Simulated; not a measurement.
# Br_O in Al2O3 (R-3c), charge 0, part 2 of 2

Aim: the structure, spin and electronic states of Br_O in Al2O3 (R-3c) with charge 0. The model is a cell of 80 host atoms with 1 O taken out and 1 Br put in.

Plane-wave PAW DFT, PBEsol; relaxation and single points of a defect supercell.

So far: Set-up; Relaxing the atoms, PBEsol.

### 3. Single point on the relaxed structure

Level of this step: plane-wave PAW DFT, PBEsol; single point of a neutral defect supercell on the structure relaxed with PBEsol.

Defect states can disperse in a cell of this size, so the energy is taken again at a 2×2×2 shifted mesh, on the relaxed structure. This run also reports how far each state near the gap is spread, and the spin density at the nuclei.

The sampling is now a 2×2×2 shifted mesh.

Contents of q0_M1.point/input.yaml:

```yaml
crystal:
  checkpoint: "../q0_M1.relax.run"
  host: checkpoint
basis:
  ecutwfc: 420
  xc_grid: 2
hamiltonian:
  xc: pbesol
kpoints:
  mp_grid: { grid: [2, 2, 2], shift: [0.5, 0.5, 0.5] }
magnetization:
  spin_polarized: true
  initial_magnetization: 1
  spin_locking: { lock_magnetization: hard }
scf:
  occupations: { method: fermi_dirac, width: 0.01 }
  max_iter: 100
output:
  forces: true
  eigenvalues: true
  charged_corrections:
    epsilon: [3.3, 3.3, 3.26]
    static_epsilon: [9.72, 9.72, 11.81]
    defect_position: [0.625, 0.278073, 0.471927]
  eigenstates: { localisation: true }
  populations: true
  efg: {}
  band_densities: [{ bands: [v1, v1] }, { bands: [c1, c1] }]
  write_density: true
  write_potential: true
  volumetric_format: npy
  elf: true
checkpoint:
  read: "../q0_M1.relax.run"
  write: "../q0_M1.point.run"
  compress: false
  write_wavefunctions: false
  write_every: 100000
```

Started as:

```bash
$ dft run input.yaml --threads 8 --pin off --max-ram 22609MiB --backend cpu --events-out ev --progress --plain --runs-dir out
```

Numbers of over 12 decimals in the logs are rounded to 6 here.

What it wrote:

```text
[...]
crystal.checkpoint: the structure is that of <dir>, a `relax` run, at its step 6: its result, under pbesol at a charge of 0 e; 80 atoms read, 0 with a starting moment; crystal.structure_sha256 for this input is
[...]
Crystal: 80 atoms, lattice volume = 684.980 Å³
Basis set: ecut = 420 eV, 13367 PW (Γ), exchange–correlation on 144×144×144 points (8 copies of the dense FFT grid, shifted against one another)
Bands: 273, of which v1, the nominal top of the filled ones, is band 193 counted from 1 (192 counted from 0)
Symmetry: 1 space group operations
[...]
k-points: 4 of 8 (time reversal used)
[...]
Starting moments: Σ|m| = 1 μB on 80 of 80 sites; this step starts from the density that it was given
[...]
SCF iter   7: F=-45996.504738 eV  HF=-45996.504738 eV  |F-HF|=1.30e-9  |Δ(HF+E_count)|=   5.24e-9  Δρ=3.38e-7 (↑3.03e-7 ↓3.38e-7)  dr2=1.89e-9  dr2_m=6.24e-11  M=1.000 μB ∫|m|=1.010 μB  ethr=1.96e-12  ⟨swp⟩=7.0  Hψ=10696  notcnv=0
SCF 1 converged in 7 iterations: F = -45996.504738 eV  dr2 = 1.89e-9
[...]
SCF converged after 7 iterations
Stability checked in part: among states of this total moment the steps that led to this state did not find it unstable. No probe was made; neither looks for a lower state of another moment (fixed_total_moment; see scf.lower_state_search)
Magnetization: 1.0000 μB (193.0000 up, 192.0000 down)
Absolute magnetization: 1.0096 μB (∫|ρ↑−ρ↓|, with the PAW one-centre terms)
[...]
Per-site moments (μB) at R_I (Å): [(0.00436007, 0.756018), (0.00272868, 0.722523), (0.00345, 0.764700), [... 77 left out ...]
Free energy (F): -45996.504738 eV
[...]
Internal energy: -45996.504738 eV  (E = F + TS)
E sigma→0 (E₀):  -45996.504738 eV
Fermi energy:    14.594075 (↑ 15.254967, ↓ 11.106854) eV
[...]
--- Forces (eV/Å), atoms counted from 1 ---
  atom   1  Al     0.00355479    -0.00826374     0.00270232
  atom   2  Al    -0.00608087    -0.01006253    -0.01775360
  [... 13 atoms left out ...]
  atom  16  O      0.01091365     0.00827379     0.00874500
  [... 1 atom left out ...]
  atom  18  O     -0.02381644     0.02027616     0.00789621
  [... 22 atoms left out ...]
  atom  41  Al     0.01123356     0.00135872     0.01616792
  [... 7 atoms left out ...]
  atom  49  Br     0.00054812     0.00319140    -0.00129736
  [... 3 atoms left out ...]
  atom  53  Al     0.00031746    -0.00440399    -0.00993964
  atom  54  Al     0.00372362    -0.00196089     0.01468045
  [... 2 atoms left out ...]
  atom  57  O     -0.02285534    -0.01169064     0.00031508
  atom  58  O     -0.00601973     0.02966085    -0.00781876
  [... 21 atoms left out ...]
  atom  80  O     -0.01228793    -0.00580898    -0.01037441
  max |Σ_I F_I| component: 2.48e-6 eV/Å
--- PAW observables at the nuclei: V_zz in 10²¹ V/m², potentials from the cell's mean, atoms counted from 1 ---
  [... 2 lines on atoms farther from the defect left out ...]
  atom   2  Al V_zz =    -1.905190   η = 0.9565   by run symmetry: allowed
            electrostatic potential = -1232.159892 V   contact ρ = 10038.281019 e/Å³   contact ρ_s (e/Å³): all electrons +0.378111, valence +0.383742
  [... 26 lines on atoms farther from the defect left out ...]
  atom  16  O  V_zz =    +3.334891   η = 0.7483   by run symmetry: allowed
[...]
atom  18  O  V_zz =    -3.547489   η = 0.7762   by run symmetry: allowed
[...]
atom  41  Al V_zz =    -1.904114   η = 0.9541   by run symmetry: allowed
[...]
atom  49  Br V_zz =   -12.068272   η = 0.6878   by run symmetry: allowed
[...]
atom  53  Al V_zz =    -1.880539   η = 0.9423   by run symmetry: allowed
[...]
atom  54  Al V_zz =    -1.877646   η = 0.9405   by run symmetry: allowed
[...]
atom  57  O  V_zz =    -3.150357   η = 0.7181   by run symmetry: allowed
[...]
atom  58  O  V_zz =    -3.547732   η = 0.7760   by run symmetry: allowed
[...]
atom  80  O  V_zz =    +3.335984   η = 0.7492   by run symmetry: allowed
[...]
--- Band table (eV; the first three rows and the last of 8) ---
[...]
[... further k-points left out ...]
--- Löwdin populations: 80 sites ---
  site symbol       q [e]    m [muB]
     0     Al      1.7402     0.0193
     1     Al      1.8798     0.0176
  [... 13 atoms left out ...]
    15      O      6.7840     0.0086
  [... 1 atom left out ...]
    17      O      6.7837     0.0092
  [... 22 atoms left out ...]
    40     Al      1.8798     0.0176
  [... 7 atoms left out ...]
    48     Br      6.6258     0.0061
  [... 3 atoms left out ...]
    52     Al      1.8392     0.0259
    53     Al      1.8393     0.0259
  [... 2 atoms left out ...]
    56      O      6.7827     0.0092
    57      O      6.7836     0.0092
  [... 21 atoms left out ...]
    79      O      6.7840     0.0086
  spilling = 0.008277 (of n_electrons = 385.000000)
--- Band densities, each state counted as filled ---
  window                                       electrons  max residual (eV)  cut levels
  bands: [v1, v1]                    1.000000 + 1.000000             4.7e-4           0
  bands: [c1, c1]                    1.000000 + 1.000000             4.7e-4           0
```

The job ended after 1.7 min (8 threads of Arm Neoverse V2, shared host; peak memory 6.5 GiB).

In the SCF lines HF is the Harris–Foulkes energy and dr2 the Hartree energy of the density residual, in eV; the loop may stop once dr2 is under the threshold and the program's other checks hold. Hψ counts applications of the Hamiltonian.

Under PBEsol at a 2×2×2 shifted mesh the largest force component on this structure is 0.04 eV/Å.

States next to the filling edge at the first k-point, on the run's own zero (eigenstates.tsv). The participation number counts the atoms that a state is spread over, of 80; bands count from 0.

| spin | band | energy (eV) | occupation | participation | largest share on | share |
| --- | --- | --- | --- | --- | --- | --- |
| down | 186 | 7.575 | 1.00 | 41.5 | O45 | 0.04 |
| down | 187 | 7.658 | 1.00 | 37.6 | O66 | 0.07 |
| down | 188 | 7.662 | 1.00 | 42.4 | O10 | 0.04 |
| down | 189 | 7.793 | 1.00 | 32.5 | Br49 | 0.07 |
| down | 190 | 8.006 | 1.00 | 11.2 | Br49 | 0.24 |
| down | 191 | 8.036 | 1.00 | 17.3 | Br49 | 0.16 |
| down | 192 | 14.168 | 0.00 | 78.7 | Al53 | 0.02 |
| down | 193 | 15.582 | 0.00 | 56.2 | Br49 | 0.06 |
| down | 194 | 15.677 | 0.00 | 17.6 | Br49 | 0.15 |
| down | 195 | 15.989 | 0.00 | 13.7 | Br49 | 0.19 |
| down | 196 | 16.415 | 0.00 | 34.6 | Br49 | 0.11 |
| up | 187 | 7.644 | 1.00 | 37.3 | O66 | 0.07 |
| up | 188 | 7.648 | 1.00 | 42.5 | O10 | 0.04 |
| up | 189 | 7.779 | 1.00 | 32.4 | Br49 | 0.07 |
| up | 190 | 7.993 | 1.00 | 11.3 | Br49 | 0.24 |
| up | 191 | 8.023 | 1.00 | 17.2 | Br49 | 0.17 |
| up | 192 | 14.118 | 1.00 | 78.6 | Al53 | 0.02 |
| up | 193 | 15.536 | 0.00 | 66.1 | Br49 | 0.04 |
| up | 194 | 15.648 | 0.00 | 15.0 | Br49 | 0.16 |
| up | 195 | 15.963 | 0.00 | 14.0 | Br49 | 0.19 |
| up | 196 | 16.375 | 0.00 | 37.2 | Br49 | 0.10 |
| up | 197 | 16.443 | 0.00 | 45.1 | Br49 | 0.07 |

Löwdin populations of the atoms near the centre, and their excess over far atoms of the same element, which can also hold differences between inequivalent host sites (the log counts sites from 0):

| atom | distance from the centre (Å) | electrons | excess |
| --- | --- | --- | --- |
| Br49 | 0.17 | 6.626 | - |
| Al54 | 2.18 | 1.839 | 0.096 |
| Al53 | 2.19 | 1.839 | 0.095 |
| Al41 | 2.28 | 1.880 | 0.136 |
| Al2 | 2.28 | 1.880 | 0.136 |
| O80 | 2.55 | 6.784 | 0.001 |
| O16 | 2.55 | 6.784 | 0.001 |
| O58 | 2.68 | 6.784 | 0.001 |

The atoms' spheres hold 0.45 of the 1 μB, none over 0.01 μB.

Isotropic hyperfine couplings from the contact spin densities (Fermi contact term with core polarisation, no dipolar part), the largest:

| atom | isotope | distance from the centre (Å) | contact spin density (e/Å³) | A (MHz) |
| --- | --- | --- | --- | --- |
| Br49 | 79Br | 0.17 | 1.48 | 247.2 |
| Al62 | 27Al | 3.20 | 0.640 | 110.5 |
| Al11 | 27Al | 3.20 | 0.639 | 110.5 |
| Al73 | 27Al | 3.42 | 0.596 | 103.0 |
| Al44 | 27Al | 3.42 | 0.596 | 102.9 |
| Al53 | 27Al | 2.19 | 0.588 | 101.5 |
| Al54 | 27Al | 2.18 | 0.586 | 101.1 |
| Al42 | 27Al | 3.94 | 0.545 | 94.2 |
| Al1 | 27Al | 3.95 | 0.545 | 94.2 |
| Al63 | 27Al | 3.60 | 0.520 | 89.9 |

Spin density in the ac plane at fractional y = 0.278, through the centre, with atoms of Al and O and Br within 0.45 Å of it.

Values in units of 1e-2 e/Å³, 13 rows by 16 columns, each cell a mean:
```
0.1 0.5 1.2 0.1 0.2 0.1 0.1 0.0 0.1 0.4 1.2 0.1 0.1 0.1 0.1 0.1
0.1 0.1 0.1 0.1 0.2 0.2 0.2 0.1 0.1 0.1 0.1 0.1 0.1 0.1 0.1 0.1
0.0 0.0 0.1 0.2 0.4 0.2 0.2 0.2 0.0 0.0 0.2 0.3 0.4 0.2 0.1 0.1
0.1 0.0 0.1 0.2 0.3 0.3 0.2 0.2 0.1 0.0 0.2 0.4 0.4 0.3 0.2 0.1
0.1 0.1 0.1 0.2 0.1 0.1 0.1 0.1 0.1 0.0 0.1 0.3 0.2 0.1 0.1 0.1
0.0 0.1 0.1 0.1 0.0 0.1 0.0 0.0 0.0 0.1 0.1 0.1 0.0 0.1 0.1 0.1
0.0 0.7 0.8 0.1 0.0 0.1 0.1 0.0 0.0 0.2 0.2 0.0 0.0 0.2 0.2 0.1
0.1 0.1 0.6 0.1 0.1 0.1 0.1 0.0 0.0 0.1 0.1 0.1 0.1 0.1 0.1 0.1
0.1 0.1 0.1 0.1 0.2 0.1 0.2 0.1 0.0 0.0 0.0 0.0 0.1 0.1 0.1 0.2
0.1 0.0 0.1 0.2 0.3 0.3 0.2 0.1 0.0 0.0 0.1 0.1 0.1 0.1 0.1 0.2
0.3 0.1 0.1 0.2 0.2 0.2 0.2 0.1 0.1 0.1 0.2 0.3 0.2 0.1 0.2 0.3
0.1 0.2 0.2 0.2 0.1 0.1 0.1 0.2 0.1 0.1 0.3 0.3 0.1 0.0 0.1 0.2
0.1 0.5 0.3 0.1 0.0 0.2 0.1 0.1 0.0 0.3 0.2 0.1 0.1 0.4 0.1 0.2
```
Columns run along a (10.3 Å), rows up along c (10.3 Å). Atoms in or near the plane, at fractional coordinates: Al at (0.32, 0.32), O at (0.12, 0.47), Al at (0.33, 0.82), O at (0.37, 0.53), O at (0.13, 0.97), Al at (0.87, 0.29), O at (0.87, 0.03), Br at (0.62, 0.45), Al at (0.82, 0.83), O at (0.88, 0.53), O at (0.63, 0.97).

Valence density in the ac plane at fractional y = 0.278, through the centre, with atoms of Al and O and Br within 0.45 Å of it. It is the smooth field of the valence electrons, not physical close to the nuclei.

Ten steps, logarithmic in the rise over the least value, from '_' (0.0 e/Å³) to '@' (6.9 e/Å³), each cell a mean:
```
--++%%@@@@##++----++####**==--==**@@@@@@**----==**##**++--
::--++##@@%%**--::--==++++==::::==**%%%%##==--::==++++==--
::..::==++**++==::..::------::::::--==**++==--....::----::
--::::..::----::::____..::::----::....::----::..__..::::--
======::..__............::----====--::____..........::::--
==++++==::______....::::::::--++**++--..______..::::::::--
--==++++--..______....::::::::==++++==--..______..::::::::
::::--==--::..________........::--====--::..______........
..::::::::::::::::....__......::::----::::::::::..........
::------::::::--====--::....::--====--::::::--====--::....
--++****==::::==**####++--::--==++++++==--::==**##**==::::
--**%%@@%%++----++##%%##++----++**++****==----++%%%%##==--
--++%%@@@@##++----++####++----==++++--++++==--==**####++--
::--++##%%%%**--::--++++==--::--++++++++**++==----++++==--
::..::==++**++--::..::----::::..--==++****++==--::::----::
::::::..::::--::..____..::::::::::::--========--::....::::
======--..__............::----==--::....::::::::::....::--
==++++++--..____....::::::----==++==::..______..::::::::--
--==++++==::______....::::::::======--::________..::::::::
::::======--..______..........::------::....______....::::
..::::----::::::::..............::::::::::::::::..........
::------::::::--====--::....::--------::::--==++==--::....
--++****==::::--++****++--::::==****++--::--==**##**==::::
--**%%@@%%++--::==##%%##++----++##@@%%**==::==**%%%%**==::
```
Columns run along a (10.3 Å), rows up along c (10.3 Å). Atoms in or near the plane, at fractional coordinates: Al at (0.32, 0.32), O at (0.12, 0.47), Al at (0.33, 0.82), O at (0.37, 0.53), O at (0.13, 0.97), Al at (0.87, 0.29), O at (0.87, 0.03), Br at (0.62, 0.45), Al at (0.82, 0.83), O at (0.88, 0.53), O at (0.63, 0.97).

Electrostatic potential energy in the ac plane at fractional y = 0.278, through the centre, with atoms of Al and O and Br within 0.45 Å of it. With pseudopotentials it is smooth inside the atoms' cores, unlike the true potential.

Ten even steps from '0' (-33 eV) to '9' (14 eV), each cell a mean:
```
88300388884368886100688864588
89831267667889888621476667899
99997786555789999987875556799
99999997566578999999986676689
99999998756558999999998666578
87899999976567887899999876678
88778999998888988788999998888
98767899999999998777899999999
99866789999999998876789999999
99987789999999988887789999999
98668888745899874357889746899
86103899721489850002799722588
88300388873479971000279973478
99841277667889986100058888889
99998776555789999731157656789
99999987566579999987777655568
89999998666568999999998756657
88789999876568888999999976556
88778999998888988789999998767
88877899999999987667899999988
99876789999999998766789999999
99987778999999999876789899999
98678888866899997678888546899
86113889852478883016898622588
```
Columns run along a (10.3 Å; values clipped at the 3rd and 97th percentile), rows up along c (10.3 Å). Atoms in or near the plane, at fractional coordinates: Al at (0.32, 0.32), O at (0.12, 0.47), Al at (0.33, 0.82), O at (0.37, 0.53), O at (0.13, 0.97), Al at (0.87, 0.29), O at (0.87, 0.03), Br at (0.62, 0.45), Al at (0.82, 0.83), O at (0.88, 0.53), O at (0.63, 0.97).

From the caveats of place-levels on the PBEsol run of this state at a 2×2×2 shifted mesh, each cut to its opening words:

- charge 0 (1 μB): a band-filling correction moves a carrier to the host's band edge, which changes its energy by -0.752 eV
- charge 0 (1 μB): its displacements don't fall off away from the defect: farther atoms stand 0.017 Å off the host's places
- charge 0 (1 μB): its moments are held at its close (magnetization.spin_locking), by a field of 0.426 eV a Bohr magneton, and its energy and levels are of the state that this [...]

### 4. What came out

```
charge                                                                 : 0
total moment                                                           : 1.00 μB, locked in the input
energy gained in the first finished relaxation of this state as set up : 8.09 eV, from the randomly displaced start
largest displacement from the ideal sites                              : 0.42 Å
neighbours of Br49                                                     : Al 2.20, Al 2.20, Al 2.32, Al 2.32, O 2.70, O 2.70, O 2.70, O 2.70, O 2.72, O 2.72 Å
move of Br49 off its site                                              : 0.18 Å
states at the filling edge                                             : highest filled above lowest empty
```

**Reading.** At charge 0 the cell relaxes by 8.09 eV from its start (a figure that depends in part on that start) in its first finished relaxation; after the last one (PBEsol) atoms stand up to 0.42 Å from the ideal sites. place-levels (PBEsol) holds charge 0 at 1 μB, and puts (+1/0) at 6.05 eV (with band filling) above the valence top, with a gap of 6.03 eV. The energy fell by 8.091 eV from the randomly displaced start; against the sites as typed, Al2 ends farthest off, by 0.42 Å, once the mean shift is taken out. Under PBEsol at a 2×2×2 shifted mesh, the highest filled level lies above the lowest empty one, over k-points or spin channels, under a smearing of 0.01 eV. Under PBEsol at a 2×2×2 shifted mesh, the place-levels run that reads this state adds a band-filling term of -0.75 eV, which it does where it finds carriers beyond a band edge of the host. Under PBEsol the spin or a carrier reads as spread out; as far as it is, those hyperfine couplings shrink as the cell grows and aren't those of a centre alone. Limits: PBEsol makes the gap too small and tends to spread out bound carriers.

[Logs are printed without paths, hosts, clocks, repeated set-up lines and the standing remarks that a program may print on its own settings, such as how far it seeks lower states.]

[Hosts, paths, dates, database ids (printed as entryN), source tags and the programs' standing remarks are cut or masked in the printed files.]

[A defect's name tells the site on which it was built; relaxed atoms can leave that site.]

[For some hosts the program warned that the k-mesh of the response run may be too coarse for force constants and the static dielectric constant; such warnings are not shown here.]
